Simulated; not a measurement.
# Optical spectrum of MoSe2, level by level

How far do the settings move the optical read-outs of MoSe2? The cell comes from an older database entry, whose edges can differ from later determinations, mostly by under a per cent.

Program: an electronic-structure code. Level of theory: DFT, PBE, plane-wave PAW, default files, scalar-relativistic, independent-particle optical response without local fields. Results are calculated unless marked as measured.

Report form: the programs' logs are mostly left out.

The database entry behind the starting cell has ideal inner coordinates that were not refined, so it need not match the best structure at ambient conditions.

### 1. Starting point

It takes space group P6_3/mmc (No. 194, hexagonal). The conventional cell has a = 3.288 Å, b = 3.288 Å, c = 12.900 Å, α = 90.00°, β = 90.00°, γ = 120.00°. Nearest to Mo lie 6 Se at 2.49 Å. Nearest to Se lie 3 Mo at 2.49 Å. Farther neighbours and most contacts between anions are not listed.

### 2. Spectrum

With the density converged, the vertical transitions are summed over the zone.

input.yaml

```yaml
crystal:
  lattice:
    - [3.288, 0.0, 0.0]
    - [-1.644, 2.8474915276, 0.0]
    - [0.0, 0.0, 12.9]
  atoms:
    - { symbol: Mo, position: [0.6666666667, 0.3333333333, 0.75] }
    - { symbol: Mo, position: [0.3333333333, 0.6666666667, 0.25] }
    - { symbol: Se, position: [0.6666666667, 0.3333333333, 0.375] }
    - { symbol: Se, position: [0.3333333333, 0.6666666667, 0.875] }
    - { symbol: Se, position: [0.6666666667, 0.3333333333, 0.125] }
    - { symbol: Se, position: [0.3333333333, 0.6666666667, 0.625] }
kpoints:
  mp_grid: { grid: [8, 8, 2] }
scf:
  occupations: { method: fixed }
hamiltonian:
  xc: pbe
  pseudopotentials: { kind: paw }
output:
  optics:
    e_range: [0, 20]
    de: 0.05
    sigma: 0.1
    nscf_kmesh: { grid: [9, 9, 2] }
    bands: { spectra_wanted_up_to: 20 }
```

Command:

```
> dft run input.yaml --threads 4 --pin off --max-ram 8192MiB --backend cpu --events-out ev --progress --plain --runs-dir out
```

Run time: 96 s. Hardware: 4 threads of Arm Neoverse V2, shared host; peak memory 1.7 GiB; 6.3 min of CPU time.

Numbers from this step:

```
electronic dielectric constant ε∞, mean over x, y and z (by symmetry where fewer were run)                                                          : 15.03
absorption onset, first axis (α over 10⁴ cm⁻¹, or the direct gap if that lies higher)                                                               : 1.377 eV
main peak of Im epsilon, first axis                                                                                                                 : 2.772 eV
photocurrent from vertical transitions in a film 500 nm thick on a perfect mirror (two passes), AM1.5G, no front reflection, all carriers collected : 33.69 mA/cm²
least direct gap on the mesh                                                                                                                        : 1.377 eV
bands summed                                                                                                                                        : 112
spectra valid up to                                                                                                                                 : 30.32 eV
program's estimate of the k-sum error in Im epsilon                                                                                                 : 0.06 %
electrons in the f-sum                                                                                                                              : 47.69
```

The Im ε has structure finer than the step of the table below, so its rows give means over 0.5 eV, whole bins alone (the curve runs from 0 to 20 eV). Peaks (eV: height): E ∥ x or y 2.75: 29.5, 4.20: 20.2, 9.90: 6.32; E ∥ z 2.40: 8.32, 4.75: 24.9, 5.45: 19.8, 8.80: 10.1.

The Im ε by photon energy; means over each step:

| photon energy (eV) | E ∥ x or y | E ∥ z |
| --- | --- | --- |
| 0.5 | 0 | 0 |
| 1.0 | 0.00555 | 0 |
| 1.5 | 5.02 | 0.00564 |
| 2.0 | 10.1 | 1.03 |
| 2.5 | 25.5 | 6.73 |
| 3.0 | 24.7 | 5.65 |
| 3.5 | 15.2 | 5.69 |
| 4.0 | 16.3 | 6.87 |
| 4.5 | 15.0 | 14.2 |
| 5.0 | 11.7 | 19.5 |
| 5.5 | 9.48 | 17.1 |
| 6.0 | 8.30 | 8.69 |
| 6.5 | 5.55 | 5.92 |
| 7.0 | 3.91 | 6.60 |
| 7.5 | 3.10 | 6.66 |
| 8.0 | 1.95 | 6.23 |
| 8.5 | 2.70 | 8.70 |
| 9.0 | 3.69 | 8.63 |
| 9.5 | 4.89 | 6.76 |
| 10.0 | 5.96 | 6.02 |
| 10.5 | 4.91 | 4.67 |
| 11.0 | 4.52 | 4.64 |
| 11.5 | 3.72 | 3.40 |
| 12.0 | 2.78 | 2.50 |
| 12.5 | 2.48 | 1.97 |
| 13.0 | 2.42 | 1.83 |
| 13.5 | 2.05 | 1.99 |
| 14.0 | 2.17 | 2.82 |
| 14.5 | 1.76 | 1.72 |
| 15.0 | 1.62 | 1.77 |
| 15.5 | 1.27 | 1.26 |
| 16.0 | 1.12 | 0.872 |
| 16.5 | 1.06 | 0.658 |
| 17.0 | 0.899 | 0.670 |
| 17.5 | 0.707 | 0.449 |
| 18.0 | 0.589 | 0.436 |
| 18.5 | 0.534 | 0.376 |
| 19.0 | 0.464 | 0.382 |
| 19.5 | 0.394 | 0.400 |

### 3. Functional LDA

The cell stays as it is, so only the potential changes with the functional.

This step: DFT, LDA, plane-wave PAW, default files, scalar-relativistic, independent-particle optical response without local fields.

Changes to input.yaml since step 2:

```diff
@@ -17,3 +17,3 @@
 hamiltonian:
-  xc: pbe
+  xc: lda
   pseudopotentials: { kind: paw }
```

It took 96 s on 4 threads; peak memory 1.7 GiB; 6.3 min of CPU time.

This step gave:

| Property | Result |
| --- | --- |
| electronic dielectric constant ε∞, mean over x, y and z (by symmetry where fewer were run) | 15.32 |
| absorption onset, first axis (α over 10⁴ cm⁻¹, or the direct gap if that lies higher) | 1.373 eV |
| main peak of Im epsilon, first axis | 2.744 eV |
| photocurrent from vertical transitions in a film 500 nm thick on a perfect mirror (two passes), AM1.5G, no front reflection, all carriers collected | 33.81 mA/cm² |
| least direct gap on the mesh | 1.373 eV |
| spectra valid up to | 30.22 eV |
| program's estimate of the k-sum error in Im epsilon | 0.05 % |
| electrons in the f-sum | 47.68 |

The Im ε, E ∥ x or y has structure finer than the step of the table below, so its rows give means over 1 eV, whole bins alone (the curve runs from 0 to 20 eV). Peaks (eV: height): base run 2.8: 29.5, 4.2: 20.2, 9.9: 6.32; functional LDA 2.8: 29.7, 4.2: 20.5, 9.8: 6.17.

The runs together, line E ∥ x or y. Im ε, E ∥ x or y against photon energy; means over each step:

| photon energy (eV) | base run | functional LDA |
| --- | --- | --- |
| 1 | 0.553 | 0.557 |
| 2 | 13.1 | 13.8 |
| 3 | 22.9 | 23.0 |
| 4 | 16.1 | 16.4 |
| 5 | 11.8 | 11.8 |
| 6 | 7.89 | 7.85 |
| 7 | 4.08 | 4.01 |
| 8 | 2.23 | 2.35 |
| 9 | 3.76 | 3.92 |
| 10 | 5.50 | 5.37 |
| 11 | 4.46 | 4.36 |
| 12 | 2.89 | 2.75 |
| 13 | 2.37 | 2.31 |
| 14 | 2.05 | 2.01 |
| 15 | 1.57 | 1.55 |
| 16 | 1.12 | 1.12 |
| 17 | 0.903 | 0.899 |
| 18 | 0.594 | 0.593 |
| 19 | 0.464 | 0.461 |

ε∞ goes from 15.0 to 15.3, the least direct gap goes from 1.38 to 1.37 eV, the onset goes from 1.38 to 1.37 eV and the main peak goes from 2.77 to 2.74 eV, at about the same cost.

### 4. Functional PBEsol

Another local or semilocal functional on the same cell shows how much of the result is the choice of functional.

This step: DFT, PBEsol, plane-wave PAW, default files, scalar-relativistic, independent-particle optical response without local fields.

Changes to input.yaml since step 3:

```diff
@@ -17,3 +17,3 @@
 hamiltonian:
-  xc: lda
+  xc: pbesol
   pseudopotentials: { kind: paw }
```

Elapsed: 97 s, on 4 threads; peak memory 1.7 GiB.

This step gave:

```
electronic dielectric constant ε∞, mean over x, y and z (by symmetry where fewer were run)                                                          : 15.19
absorption onset, first axis (α over 10⁴ cm⁻¹, or the direct gap if that lies higher)                                                               : 1.375 eV
main peak of Im epsilon, first axis                                                                                                                 : 2.765 eV
photocurrent from vertical transitions in a film 500 nm thick on a perfect mirror (two passes), AM1.5G, no front reflection, all carriers collected : 33.74 mA/cm²
least direct gap on the mesh                                                                                                                        : 1.375 eV
spectra valid up to                                                                                                                                 : 30.25 eV
electrons in the f-sum                                                                                                                              : 47.70
```

The Im ε, E ∥ x or y has structure finer than the step of the table below, so its rows give means over 1 eV, whole bins alone (the curve runs from 0 to 20 eV). Peaks (eV: height): base run 2.8: 29.5, 4.2: 20.2, 9.9: 6.32; functional PBEsol 2.8: 29.6, 4.2: 20.6, 9.8: 6.38.

The runs together, line E ∥ x or y. The Im ε, E ∥ x or y by photon energy; means over each step:

| photon energy (eV) | base run | functional PBEsol |
| --- | --- | --- |
| 1 | 0.553 | 0.545 |
| 2 | 13.1 | 13.3 |
| 3 | 22.9 | 23.0 |
| 4 | 16.1 | 16.3 |
| 5 | 11.8 | 11.8 |
| 6 | 7.89 | 7.99 |
| 7 | 4.08 | 4.06 |
| 8 | 2.23 | 2.39 |
| 9 | 3.76 | 3.95 |
| 10 | 5.50 | 5.52 |
| 11 | 4.46 | 4.36 |
| 12 | 2.89 | 2.76 |
| 13 | 2.37 | 2.32 |
| 14 | 2.05 | 2.01 |
| 15 | 1.57 | 1.54 |
| 16 | 1.12 | 1.11 |
| 17 | 0.903 | 0.888 |
| 18 | 0.594 | 0.589 |
| 19 | 0.464 | 0.456 |

ε∞ goes from 15.0 to 15.2, the least direct gap stays at 1.38 eV, the onset stays at 1.38 eV and the main peak stays at 2.77 eV, at about the same cost.

### 5. Spin-orbit coupling

Does spin-orbit coupling matter here? It needs spinor wave functions, so it costs several times more.

This step: DFT, PBE, plane-wave PAW, default files, with spin-orbit coupling, independent-particle optical response without local fields.

Changes to input.yaml since step 4:

```diff
@@ -17,4 +17,7 @@
 hamiltonian:
-  xc: pbesol
-  pseudopotentials: { kind: paw }
+  xc: pbe
+  pseudopotentials: { kind: paw_fr }
+magnetization:
+  noncollinear: true
+  spin_orbit: true
 output:
```

Run time: 28 min. Hardware: 4 threads; peak memory 4.4 GiB; 77 min of CPU time.

Read-outs, printed or worked out from the files:

```
electronic dielectric constant ε∞, mean over x, y and z (by symmetry where fewer were run)                                                          : 15.07
absorption onset, first axis (α over 10⁴ cm⁻¹, or the direct gap if that lies higher)                                                               : 1.322 eV
main peak of Im epsilon, first axis                                                                                                                 : 2.788 eV
photocurrent from vertical transitions in a film 500 nm thick on a perfect mirror (two passes), AM1.5G, no front reflection, all carriers collected : 35.38 mA/cm²
least direct gap on the mesh                                                                                                                        : 1.322 eV
bands summed                                                                                                                                        : 222
spectra valid up to                                                                                                                                 : 30.29 eV
electrons in the f-sum                                                                                                                              : 47.56
```

The Im ε, E ∥ x or y has structure finer than the step of the table below, so its rows give means over 0.5 eV, whole bins alone (the curve runs from 0 to 20 eV). Peaks (eV: height): base run 2.75: 29.5, 4.20: 20.2, 9.90: 6.32; spin-orbit coupling 2.80: 28.3, 4.20: 18.7, 9.90: 6.32.

The runs together, line E ∥ x or y. Im ε, E ∥ x or y against photon energy; means over each step:

| photon energy (eV) | base run | spin-orbit coupling |
| --- | --- | --- |
| 0.5 | 0 | 0 |
| 1.0 | 0.00555 | 0.0391 |
| 1.5 | 5.02 | 5.08 |
| 2.0 | 10.1 | 10.5 |
| 2.5 | 25.5 | 25.8 |
| 3.0 | 24.7 | 24.4 |
| 3.5 | 15.2 | 15.2 |
| 4.0 | 16.3 | 16.3 |
| 4.5 | 15.0 | 14.6 |
| 5.0 | 11.7 | 11.8 |
| 5.5 | 9.48 | 9.42 |
| 6.0 | 8.30 | 8.31 |
| 6.5 | 5.55 | 5.60 |
| 7.0 | 3.91 | 4.00 |
| 7.5 | 3.10 | 3.09 |
| 8.0 | 1.95 | 1.98 |
| 8.5 | 2.70 | 2.74 |
| 9.0 | 3.69 | 3.64 |
| 9.5 | 4.89 | 4.92 |
| 10.0 | 5.96 | 5.94 |
| 10.5 | 4.91 | 4.87 |
| 11.0 | 4.52 | 4.52 |
| 11.5 | 3.72 | 3.72 |
| 12.0 | 2.78 | 2.80 |
| 12.5 | 2.48 | 2.48 |
| 13.0 | 2.42 | 2.41 |
| 13.5 | 2.05 | 2.06 |
| 14.0 | 2.17 | 2.16 |
| 14.5 | 1.76 | 1.77 |
| 15.0 | 1.62 | 1.62 |
| 15.5 | 1.27 | 1.28 |
| 16.0 | 1.12 | 1.12 |
| 16.5 | 1.06 | 1.06 |
| 17.0 | 0.899 | 0.899 |
| 17.5 | 0.707 | 0.711 |
| 18.0 | 0.589 | 0.592 |
| 18.5 | 0.534 | 0.535 |
| 19.0 | 0.464 | 0.464 |
| 19.5 | 0.394 | 0.396 |

ε∞ goes from 15.0 to 15.1, the least direct gap goes from 1.38 to 1.32 eV, the onset goes from 1.38 to 1.32 eV and the main peak goes from 2.77 to 2.79 eV, at 17 times the base run's time.

### 6. Norm-conserving files

Norm-conserving potentials need a higher cutoff and treat the core region otherwise than PAW, so they check the potentials.

This step: DFT, PBE, plane waves, norm-conserving files, scalar-relativistic, independent-particle optical response without local fields.

Changes to input.yaml since step 5:

```diff
@@ -18,6 +18,3 @@
   xc: pbe
-  pseudopotentials: { kind: paw_fr }
-magnetization:
-  noncollinear: true
-  spin_orbit: true
+  pseudopotentials: { kind: nc }
 output:
```

The job ended after 2.3 min (4 threads; peak memory 2.2 GiB; 8.6 min of CPU time).

Read-outs, printed or worked out from the files:

| Property | Result |
| --- | --- |
| absorption onset, first axis (α over 10⁴ cm⁻¹, or the direct gap if that lies higher) | 1.378 eV |
| main peak of Im epsilon, first axis | 2.759 eV |
| photocurrent from vertical transitions in a film 500 nm thick on a perfect mirror (two passes), AM1.5G, no front reflection, all carriers collected | 33.65 mA/cm² |
| least direct gap on the mesh | 1.378 eV |
| bands summed | 115 |
| spectra valid up to | 31.67 eV |
| program's estimate of the k-sum error in Im epsilon | 0.06 % |
| electrons in the f-sum | 52.20 |

The Im ε, E ∥ x or y has structure finer than the step of the table below, so its rows give means over 0.5 eV, whole bins alone (the curve runs from 0 to 20 eV). Peaks (eV: height): base run 2.75: 29.5, 4.20: 20.2, 9.90: 6.32; norm-conserving files 2.75: 29.7, 4.20: 20.2, 9.90: 6.21.

The runs together, line E ∥ x or y. Table of Im ε, E ∥ x or y by photon energy; means over each step:

| photon energy (eV) | base run | norm-conserving files |
| --- | --- | --- |
| 0.5 | 0 | 0 |
| 1.0 | 0.00555 | 0.00530 |
| 1.5 | 5.02 | 5.00 |
| 2.0 | 10.1 | 10.2 |
| 2.5 | 25.5 | 25.8 |
| 3.0 | 24.7 | 24.6 |
| 3.5 | 15.2 | 15.3 |
| 4.0 | 16.3 | 16.3 |
| 4.5 | 15.0 | 14.9 |
| 5.0 | 11.7 | 11.7 |
| 5.5 | 9.48 | 9.46 |
| 6.0 | 8.30 | 8.23 |
| 6.5 | 5.55 | 5.50 |
| 7.0 | 3.91 | 3.90 |
| 7.5 | 3.10 | 3.07 |
| 8.0 | 1.95 | 1.94 |
| 8.5 | 2.70 | 2.72 |
| 9.0 | 3.69 | 3.68 |
| 9.5 | 4.89 | 4.85 |
| 10.0 | 5.96 | 5.86 |
| 10.5 | 4.91 | 4.81 |
| 11.0 | 4.52 | 4.44 |
| 11.5 | 3.72 | 3.66 |
| 12.0 | 2.78 | 2.74 |
| 12.5 | 2.48 | 2.43 |
| 13.0 | 2.42 | 2.36 |
| 13.5 | 2.05 | 2.00 |
| 14.0 | 2.17 | 2.11 |
| 14.5 | 1.76 | 1.72 |
| 15.0 | 1.62 | 1.58 |
| 15.5 | 1.27 | 1.24 |
| 16.0 | 1.12 | 1.08 |
| 16.5 | 1.06 | 1.03 |
| 17.0 | 0.899 | 0.871 |
| 17.5 | 0.707 | 0.680 |
| 18.0 | 0.589 | 0.562 |
| 18.5 | 0.534 | 0.508 |
| 19.0 | 0.464 | 0.440 |
| 19.5 | 0.394 | 0.373 |

ε∞ goes from 15.0 to 15.1, the least direct gap stays at 1.38 eV, the onset stays at 1.38 eV and the main peak goes from 2.77 to 2.76 eV, at 1.4 times the base run's time.

### 7. Runs side by side

Times are for 4 threads of Arm Neoverse V2, shared host. The runs compared:

| no. | run | electronic dielectric constant ε∞, mean over x, y and z (by symmetry where fewer were run) | absorption onset, first axis (α over 10⁴ cm⁻¹, or the direct gap if that lies higher) (eV) | main peak of Im epsilon, first axis (eV) | time | memory (GiB) |
| --- | --- | --- | --- | --- | --- | --- |
| 1 | spectrum | 15.03 | 1.377 | 2.772 | 96 s | 1.7 |
| 2 | functional LDA | 15.32 | 1.373 | 2.744 | 96 s | 1.7 |
| 3 | functional PBEsol | 15.19 | 1.375 | 2.765 | 97 s | 1.7 |
| 4 | spin-orbit coupling | 15.07 | 1.322 | 2.788 | 28 min | 4.4 |
| 5 | norm-conserving files | 15.07 | 1.378 | 2.759 | 2.3 min | 2.2 |

### 8. What came out

```json
{
 "electronic dielectric constant ε∞, mean over x, y and z (by symmetry where fewer were run) (independent particles)": "15.0",
 "absorption onset, first axis (α over 10⁴ cm⁻¹, or the direct gap if that lies higher)": "1.38 eV",
 "main peak of Im epsilon, first axis": "2.77 eV",
 "photocurrent from vertical transitions in a film 500 nm thick on a perfect mirror (two passes), AM1.5G, no front reflection, all carriers collected": "33.7 mA/cm²"
}
```

**Reading.** ε∞ moves most in “functional LDA” (+2 %) and “functional PBEsol” (+1 %). It changes by under 1 % in “spin-orbit coupling” and “norm-conserving files”. Lines 0.1 eV wide carry a tail of absorption under the direct gap, past the threshold already at 1.33 eV. Across the runs of step 7 the electronic dielectric constant ε∞, mean over x, y and z (by symmetry where fewer were run) runs from 15.03 (spectrum) to 15.32 (functional LDA), while the wall time spans a factor of 17. Excitons and phonon-assisted transitions are missing, and so are local fields; PBE gaps are as a rule too small, which pulls the onset down and ε∞ up. In the base run ε includes the program's bounded estimate of what the bands above those summed add.

[Logs are printed without paths, hosts, clocks, repeated set-up lines and the standing remarks that a program may print on its own settings, such as how far it seeks lower states.]

[Hosts, paths, dates, database ids (printed as entryN), source tags and the programs' standing remarks are cut or masked in the printed files.]
